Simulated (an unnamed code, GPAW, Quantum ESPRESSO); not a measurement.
# Bands by layer and vacuum level of monolayer T-SnSe2, part 6 of 9

Wanted: the bands by layer, the work function or ionisation potential, and valence spectra of monolayer T-SnSe2. Spin–orbit coupling is left out of the bands unless a step names it.

unnamed code, Quantum ESPRESSO 7.5 and GPAW 26.7.0; DFT, PBE, plane-wave PAW, default files, scalar-relativistic (the session's first sound run).

So far. Step 4 (Bands by layer): The largest force component on a free atom is 0.085 eV/Å. The relaxation held a dispersion term that this run leaves out, so the two needn't agree; the term doesn't enter the levels.

**8. Quantum ESPRESSO: bands**

Level of this step: DFT, PBE, plane waves, ultrasoft GBRV pseudopotentials, scalar-relativistic (Quantum ESPRESSO).

The bands are solved at chosen points on the fixed potential, and their plane-wave coefficients give each state's share by layer.

bands.in reads:

```
&control
  calculation = 'bands'
  prefix = 'pes'
  outdir = './tmp'
  pseudo_dir = './pp'
  verbosity = 'high'
/
&system
  ibrav = 0
  nat = 3
  ntyp = 2
  ecutwfc = 40.0
  ecutrho = 200.0
  occupations = 'smearing'
  nbnd = 21
  smearing = 'fd'
  degauss = 0.00147
/
&electrons
  conv_thr = 3e-09
  mixing_beta = 0.3
  electron_maxstep = 120
  mixing_mode = 'local-TF'
  diago_full_acc = .true.
/
ATOMIC_SPECIES
Se 78.9710 se_pbe_v1.uspp.F.UPF
Sn 118.7100 sn_pbe_v1.4.uspp.F.UPF
CELL_PARAMETERS angstrom
 3.828682388 0.000000000 -0.000000000
 -1.914341194 3.315736211 0.000000000
 -0.000000000 0.000000000 18.055728000
ATOMIC_POSITIONS crystal
Se 0.333333333 0.666666667 0.588548654
Sn 0.000000000 -0.000000000 0.500000000
Se 0.666666667 0.333333333 0.411451346
K_POINTS crystal
48
 0.33333333 0.33333333 0.00000000 1
 0.31666667 0.31666667 0.00000000 1
 0.30000000 0.30000000 0.00000000 1
 0.28333333 0.28333333 0.00000000 1
 0.26666667 0.26666667 0.00000000 1
 0.25000000 0.25000000 0.00000000 1
 ! [... 40 more points ...]
 0.36666667 0.26666667 0.00000000 1
 0.35000000 0.30000000 0.00000000 1
```

The run is started by

```console
$ OMP_NUM_THREADS=1 mpirun -n 8 pw.x -nk 8 -in bands.in > bands.out
```

Output:

```text
[banner, memory and clock lines left out]
Program PWSCF v.7.5 starts

          URL

     Atomic positions and unit cell read from directory:
     ./tmp/pes.save/

     Message from routine setup:
     using ibrav=0 with symmetry is DISCOURAGED, use correct ibrav instead

     G-vector sticks info

     bravais-lattice index     =            0
     lattice parameter (alat)  =       7.2352  a.u.
     unit-cell volume          =    1546.8241 (a.u.)^3
     number of atoms/cell      =            3
     number of atomic types    =            2
     number of electrons       =        26.00
     number of Kohn-Sham states=           21
     kinetic-energy cutoff     =      40.0000  Ry
     charge density cutoff     =     200.0000  Ry
     Exchange-correlation=  SLA  PW   PBX  PBC
                           (   1   4   3   4   0   0   0)

     celldm(1)=   7.235161  celldm(2)=   0.000000  celldm(3)=   0.000000
     celldm(4)=   0.000000  celldm(5)=   0.000000  celldm(6)=   0.000000

     crystal axes: (cart. coord. in units of alat)
               a(1) = (   1.000000   0.000000  -0.000000 )
               a(2) = (  -0.500000   0.866025   0.000000 )
               a(3) = (  -0.000000   0.000000   4.715912 )

     reciprocal axes: (cart. coord. in units 2 pi/alat)
               b(1) = (  1.000000  0.577350  0.000000 )
               b(2) = ( -0.000000  1.154701 -0.000000 )
               b(3) = (  0.000000  0.000000  0.212048 )

     PseudoPot. # 1 for Se read from file:
     ./pp/se_pbe_v1.uspp.F.UPF
     Pseudo is Ultrasoft + core correction, Zval =  6.0
     Generated by new atomic code, or converted to UPF format
     Using radial grid of  877 points,  6 beta functions with:
                l(1) =   0
                l(2) =   0
                l(3) =   1
                l(4) =   1
                l(5) =   2
                l(6) =   2
     Q(r) pseudized with  8 coefficients,  rinner =    1.300   1.300   1.300
                                                       1.300   1.300

     PseudoPot. # 2 for Sn read from file:
     ./pp/sn_pbe_v1.4.uspp.F.UPF
     Pseudo is Ultrasoft + core correction, Zval = 14.0
     Generated by new atomic code, or converted to UPF format
     Using radial grid of  891 points,  6 beta functions with:
                l(1) =   0
                l(2) =   0
                l(3) =   1
                l(4) =   1
                l(5) =   2
                l(6) =   2
     Q(r) pseudized with  8 coefficients,  rinner =    1.350   1.350   1.350
                                                       1.350   1.350

     atomic species   valence    mass     pseudopotential
     Se                6.00    78.97100     Se( 1.00)
     Sn               14.00   118.71000     Sn( 1.00)

     12 Sym. Ops., with inversion, found

                                    s                        frac. trans.

      isym =  1     identity

 cryst.   s( 1) = (     1          0          0      )
                  (     0          1          0      )
                  (     0          0          1      )

 cart.    s( 1) = (  1.0000000 -0.0000000  0.0000000 )
                  (  0.0000000  1.0000000  0.0000000 )
                  (  0.0000000  0.0000000  1.0000000 )

      isym =  2     180 deg rotation - cart. axis [1,0,0]

 cryst.   s( 2) = (     1          0          0      )
                  (    -1         -1          0      )
                  (     0          0         -1      )

 cart.    s( 2) = (  1.0000000  0.0000000  0.0000000 )
                  (  0.0000000 -1.0000000  0.0000000 )
                  (  0.0000000  0.0000000 -1.0000000 )

      isym =  3     120 deg rotation - cryst. axis [0,0,1]

 cryst.   s( 3) = (     0          1          0      )
                  (    -1         -1          0      )
                  (     0          0          1      )

 cart.    s( 3) = ( -0.5000000 -0.8660254  0.0000000 )
                  (  0.8660254 -0.5000000  0.0000000 )
                  (  0.0000000  0.0000000  1.0000000 )

      isym =  4     120 deg rotation - cryst. axis [0,0,-1]

 cryst.   s( 4) = (    -1         -1          0      )
                  (     1          0          0      )
                  (     0          0          1      )

 cart.    s( 4) = ( -0.5000000  0.8660254  0.0000000 )
                  ( -0.8660254 -0.5000000  0.0000000 )
                  (  0.0000000  0.0000000  1.0000000 )

      isym =  5     180 deg rotation - cryst. axis [0,1,0]

 cryst.   s( 5) = (    -1         -1          0      )
[...]
cart.    s( 5) = ( -0.5000000 -0.8660254  0.0000000 )
[...]
isym =  6     180 deg rotation - cryst. axis [1,1,0]

 cryst.   s( 6) = (     0          1          0      )
[...]
cart.    s( 6) = ( -0.5000000  0.8660254  0.0000000 )
[...]
isym =  7     inversion

 cryst.   s( 7) = (    -1          0          0      )
[...]
cart.    s( 7) = ( -1.0000000  0.0000000  0.0000000 )
[...]
isym =  8     inv. 180 deg rotation - cart. axis [1,0,0]

 cryst.   s( 8) = (    -1          0          0      )
[...]
cart.    s( 8) = ( -1.0000000 -0.0000000  0.0000000 )
[...]
isym =  9     inv. 120 deg rotation - cryst. axis [0,0,1]

 cryst.   s( 9) = (     0         -1          0      )
[...]
cart.    s( 9) = (  0.5000000  0.8660254  0.0000000 )
[...]
isym = 10     inv. 120 deg rotation - cryst. axis [0,0,-1]

 cryst.   s(10) = (     1          1          0      )
[...]
cart.    s(10) = (  0.5000000 -0.8660254  0.0000000 )
[...]
isym = 11     inv. 180 deg rotation - cryst. axis [0,1,0]

 cryst.   s(11) = (     1          1          0      )
                  (     0         -1          0      )
                  (     0          0          1      )

 cart.    s(11) = (  0.5000000  0.8660254  0.0000000 )
                  (  0.8660254 -0.5000000  0.0000000 )
                  (  0.0000000  0.0000000  1.0000000 )

      isym = 12     inv. 180 deg rotation - cryst. axis [1,1,0]

 cryst.   s(12) = (     0         -1          0      )
                  (    -1          0          0      )
                  (     0          0          1      )

 cart.    s(12) = (  0.5000000 -0.8660254  0.0000000 )
                  ( -0.8660254 -0.5000000  0.0000000 )
                  (  0.0000000  0.0000000  1.0000000 )

   Cartesian axes

     site n.     atom                  positions (alat units)
         1        Se     tau(   1) = (  -0.0000000   0.5773503   2.7755435  )
[...]
k(    6) = (   0.2500000   0.4330127   0.0000000), wk =   0.0416667
        k(    7) = (   0.2333333   0.4041452   0.0000000), wk =   0.0416667
        k(    8) = (   0.2166667   0.3752777   0.0000000), wk =   0.0416667
        k(    9) = (   0.2000000   0.3464102   0.0000000), wk =   0.0416667
        k(   10) = (   0.1833333   0.3175426   0.0000000), wk =   0.0416667
        k(   11) = (   0.1666667   0.2886751   0.0000000), wk =   0.0416667
        k(   12) = (   0.1500000   0.2598076   0.0000000), wk =   0.0416667
        k(   13) = (   0.1333333   0.2309401   0.0000000), wk =   0.0416667
        k(   14) = (   0.1166667   0.2020726   0.0000000), wk =   0.0416667
        k(   15) = (   0.1000000   0.1732051   0.0000000), wk =   0.0416667
        k(   16) = (   0.0833333   0.1443376   0.0000000), wk =   0.0416667
[...]
cryst. coord.
[...]
k(   41) = (   0.4666667   0.0666667   0.0000000), wk =   0.0416667
        k(   42) = (   0.4500000   0.1000000   0.0000000), wk =   0.0416667
        k(   43) = (   0.4333333   0.1333333   0.0000000), wk =   0.0416667
        k(   44) = (   0.4166667   0.1666667   0.0000000), wk =   0.0416667
        k(   45) = (   0.4000000   0.2000000   0.0000000), wk =   0.0416667
        k(   46) = (   0.3833333   0.2333333   0.0000000), wk =   0.0416667
        k(   47) = (   0.3666667   0.2666667   0.0000000), wk =   0.0416667
        k(   48) = (   0.3500000   0.3000000   0.0000000), wk =   0.0416667

     Dense  grid:    73917 G-vectors     FFT dimensions: (  36,  36, 160)

     Smooth grid:    52943 G-vectors     FFT dimensions: (  30,  30, 144)

     The potential is recalculated from file :
     ./tmp/pes.save/charge-density

     negative rho (up, down):  3.304E-04 0.000E+00
     Starting wfcs are   17 randomized atomic wfcs +    4 random wfcs

     Band Structure Calculation
     Davidson diagonalization with overlap

     Computing kpt #:     1  of     6 on this pool

     Computing kpt #:     2  of     6 on this pool

     Computing kpt #:     3  of     6 on this pool

     Computing kpt #:     4  of     6 on this pool

     Computing kpt #:     5  of     6 on this pool

     Computing kpt #:     6  of     6 on this pool

     ethr =  1.15E-11,  avg # of iterations = 78.1

     End of band structure calculation

          k = 0.3333 0.5774 0.0000 (  6597 PWs)   bands (ev):

   -22.9258 -22.9258 -22.8703 -22.8703 -22.8481 -13.3865 -13.3865  -8.8433
    -5.3880  -5.3880  -5.0223  -2.6257  -2.6257   0.0350   3.4652   3.4652
     4.8220   6.3847   6.9776   6.9776   7.0148

          k = 0.3167 0.5485 0.0000 (  6605 PWs)   bands (ev):

   -22.9302 -22.9214 -22.8728 -22.8682 -22.8480 -13.4403 -13.3456  -8.8345
    -5.4314  -5.3791  -4.9489  -2.7002  -2.5527   0.0378   3.3800   3.5424
     4.7991   6.3006   6.8130   6.9726   7.0513

          k = 0.3000 0.5196 0.0000 (  6617 PWs)   bands (ev):

   -22.9340 -22.9172 -22.8750 -22.8667 -22.8476 -13.5128 -13.3137  -8.8047
    -5.5124  -5.3366  -4.7938  -2.7820  -2.4760   0.0499   3.2780   3.6221
     4.7420   6.1505   6.5673   6.8088   7.0570

          k = 0.2833 0.4907 0.0000 (  6607 PWs)   bands (ev):

   -22.9370 -22.9135 -22.8770 -22.8659 -22.8471 -13.6038 -13.2931  -8.7506
    -5.5743  -5.2678  -4.6095  -2.8629  -2.4020   0.0738   3.1739   3.6937
     4.6598   5.9968   6.2884   6.5815   6.9961

          k = 0.2667 0.4619 0.0000 (  6611 PWs)   bands (ev):

   -22.9393 -22.9101 -22.8786 -22.8658 -22.8467 -13.7114 -13.2854  -8.6712
    -5.6000  -5.1804  -4.4114  -2.9329  -2.3366   0.1088   3.0811   3.7460
     4.5572   5.8568   6.0064   6.3499   6.8340

          k = 0.2500 0.4330 0.0000 (  6597 PWs)   bands (ev):

   -22.9408 -22.9072 -22.8799 -22.8662 -22.8466 -13.8327 -13.2915  -8.5678
    -5.5833  -5.0821  -4.2058  -2.9815  -2.2842   0.1523   3.0094   3.7681
     4.4388   5.7331   5.7387   6.1419   6.6009

          k = 0.2333 0.4041 0.0000 (  6593 PWs)   bands (ev):

   -22.9414 -22.9048 -22.8808 -22.8667 -22.8471 -13.9641 -13.3115  -8.4440
    -5.5216  -4.9796  -3.9972  -2.9989  -2.2480   0.2014   2.9637   3.7508
     4.3099   5.4958   5.6161   5.9776   6.3465

          k = 0.2167 0.3753 0.0000 (  6595 PWs)   bands (ev):

   -22.9411 -22.9029 -22.8814 -22.8675 -22.8483 -14.1018 -13.3444  -8.3054
    -5.4146  -4.8769  -3.7896  -2.9780  -2.2295   0.2537   2.9434   3.6896
     4.1767   5.2842   5.4848   5.8784   6.0969

          k = 0.2000 0.3464 0.0000 (  6607 PWs)   bands (ev):

[...]
4.0469   5.1062   5.3274   5.8510   5.8663

          k = 0.1833 0.3175 0.0000 (  6601 PWs)   bands (ev):

[...]
3.9308   4.9577   5.1512   5.6669   5.8790

          k = 0.1667 0.2887 0.0000 (  6601 PWs)   bands (ev):

[...]
3.8396   4.8250   4.9668   5.5146   5.9171

          k = 0.1500 0.2598 0.0000 (  6597 PWs)   bands (ev):

[...]
3.7780   4.6869   4.7819   5.4285   5.8324

          k = 0.1333 0.2309 0.0000 (  6585 PWs)   bands (ev):

[...]
3.7323   4.5298   4.6020   5.4187   5.6745

          k = 0.1167 0.2021 0.0000 (  6607 PWs)   bands (ev):

[...]
3.6709   4.3625   4.4310   5.4786   5.5079

          k = 0.1000 0.1732 0.0000 (  6619 PWs)   bands (ev):

[...]
3.5596   4.2138   4.2717   5.3453   5.5929

          k = 0.0833 0.1443 0.0000 (  6627 PWs)   bands (ev):

[...]
3.3942   4.1054   4.1264   5.1930   5.7430

[...]
k = 0.4667 0.3464 0.0000 (  6614 PWs)   bands (ev):

[...]
3.8560   3.9833   6.7702   6.8253   7.1094

          k = 0.4500 0.3753 0.0000 (  6602 PWs)   bands (ev):

[...]
3.7261   4.1288   6.8162   6.8696   7.2149

          k = 0.4333 0.4041 0.0000 (  6622 PWs)   bands (ev):

[...]
3.7832   4.3414   6.8767   6.9203   7.3139

          k = 0.4167 0.4330 0.0000 (  6612 PWs)   bands (ev):

[...]
3.9556   4.6243   6.9460   6.9709   7.2331

          k = 0.4000 0.4619 0.0000 (  6614 PWs)   bands (ev):

   -22.9449 -22.9063 -22.8823 -22.8600 -22.8469 -13.5872 -13.3231  -8.7806
    -5.8064  -5.0039  -4.4520  -2.7160  -2.4717  -0.0933   3.3921   3.4566
     4.2074   4.9769   7.0094   7.0117   7.1088

          k = 0.3833 0.4907 0.0000 (  6612 PWs)   bands (ev):

   -22.9402 -22.9111 -22.8793 -22.8625 -22.8473 -13.5369 -13.3220  -8.8000
    -5.6941  -5.1650  -4.6190  -2.7429  -2.4880  -0.0138   3.3555   3.5223
     4.4711   5.3892   6.9742   7.0177   7.0805

          k = 0.3667 0.5196 0.0000 (  6626 PWs)   bands (ev):

   -22.9353 -22.9161 -22.8762 -22.8652 -22.8477 -13.4849 -13.3301  -8.8201
    -5.5722  -5.2837  -4.7939  -2.7300  -2.5182   0.0236   3.3612   3.5414
     4.6763   5.8330   6.9190   6.9830   7.1031

          k = 0.3500 0.5485 0.0000 (  6601 PWs)   bands (ev):

   -22.9305 -22.9211 -22.8731 -22.8678 -22.8480 -13.4339 -13.3505  -8.8364
    -5.4539  -5.3576  -4.9487  -2.6876  -2.5641   0.0345   3.4012   3.5214
     4.7902   6.2280   6.9367   6.9394   7.0812

     XML data file, pseudopotentials, collected wavefunctions

```

A(k,E), total over k along the path and E. Zero: valence-band maximum.

Ten even steps from '0' (0.04 eV⁻¹) to '9' (3.15 eV⁻¹), each cell a mean:
```
654334543443433565333444457666
012333466456776421111111231110
000000012441113333322333200000
000000000123233110000000000000
000000001101210000000000000000
111223333331012332100000000011
322211000013331001321000012333
000000000000110000023322331000
000000000011211110001122100000
001111123568985433333333211000
554334576568788743444555666555
233344444784447785321111112332
000133215510001334554332210000
002321254000000032234555654200
343334520000000002210000124443
875443100000000000231000001368
122210000000000000012332233321
000000000000000000000011110000
000000001111111110000000000000
000001233222222233210000000000
001232100000000000123210000000
333200000000000000000123333333
```
Columns: k along the path (Å⁻¹) from 0 to 2.59; rows upwards: E (eV) from -7.30 to 5.37.

Peaks of A(k,E) at the labelled points: for each region the eleven nearest the zero at most, each over 6 % of that point's highest, and the highest may be left out; weight and spread sum the levels within three half widths or 0.3 eV, so near peaks share levels. Peaks of the spectral function, the first 40 of 56 rows:

```csv
point,weight on,E (eV),A (1/eV),weight near the peak,rms spread of levels (eV)
K,total,-7.08,1.61,1,0
K,total,-3.62,3.583,3,0.172
K,total,-0.86,3.219,2,0
K,total,1.8,1.625,1,0
K,total,5.22,3.194,2,0
K,top,-7.08,0.204,0.125,0
K,top,-3.62,0.927,0.824,0.179
K,top,-3.3,0.722,0.824,0.179
K,top,-0.86,1.082,0.673,0
K,top,1.8,0.571,0.353,0
K,top,5.22,0.821,0.513,0
K,middle,-7.08,0.529,0.331,0
K,middle,-3.62,0.702,0.463,0.092
K,middle,-0.86,0.281,0.173,0
K,middle,1.8,0.263,0.162,0
K,middle,5.22,0.9,0.565,0
Γ,total,-5.64,1.607,1,0
Γ,total,-1.14,1.956,1,0
Γ,total,-0.44,4.031,4,0.192
Γ,total,-0.08,3.975,4,0.192
Γ,total,1.58,1.725,1,0
Γ,total,3.12,1.721,1,0
Γ,total,4.62,3.371,2,0
Γ,top,-5.64,0.421,0.262,0
Γ,top,-1.14,0.609,0.311,0
Γ,top,-0.44,1.27,1.313,0.192
Γ,top,-0.08,1.349,1.313,0.192
Γ,top,1.58,0.404,0.23,0
Γ,top,3.12,0.383,0.222,0
Γ,top,4.62,0.577,0.329,0
Γ,middle,-5.64,0.459,0.288,0
Γ,middle,-1.14,0.155,0.077,0
Γ,middle,-0.44,0.357,0.299,0.184
Γ,middle,1.58,0.242,0.143,0
Γ,middle,3.12,0.21,0.116,0
Γ,middle,4.62,1.109,0.691,0
M,total,-6.98,1.612,1,0
M,total,-4.38,1.643,1,0
M,total,-2.26,2.962,2,0.064
M,total,-0.72,2.009,2,0.202
```

Levels are drawn here with a half width of 0.2 eV, so heights of A(k,E) don't compare between steps with other widths.

[end of part 6 of 9]

[Logs are printed without paths, hosts, clocks, repeated set-up lines and the standing remarks that a program may print on its own settings, such as how far it seeks lower states.]

[Hosts, paths, dates, database ids (printed as entryN), source tags and the programs' standing remarks are cut or masked in the printed files.]

[Maps of the electrostatic potential energy from the unnamed code leave out the sawtooth potential of an applied field or a dipole correction, so their vacuum need not be flat; work functions include it.]
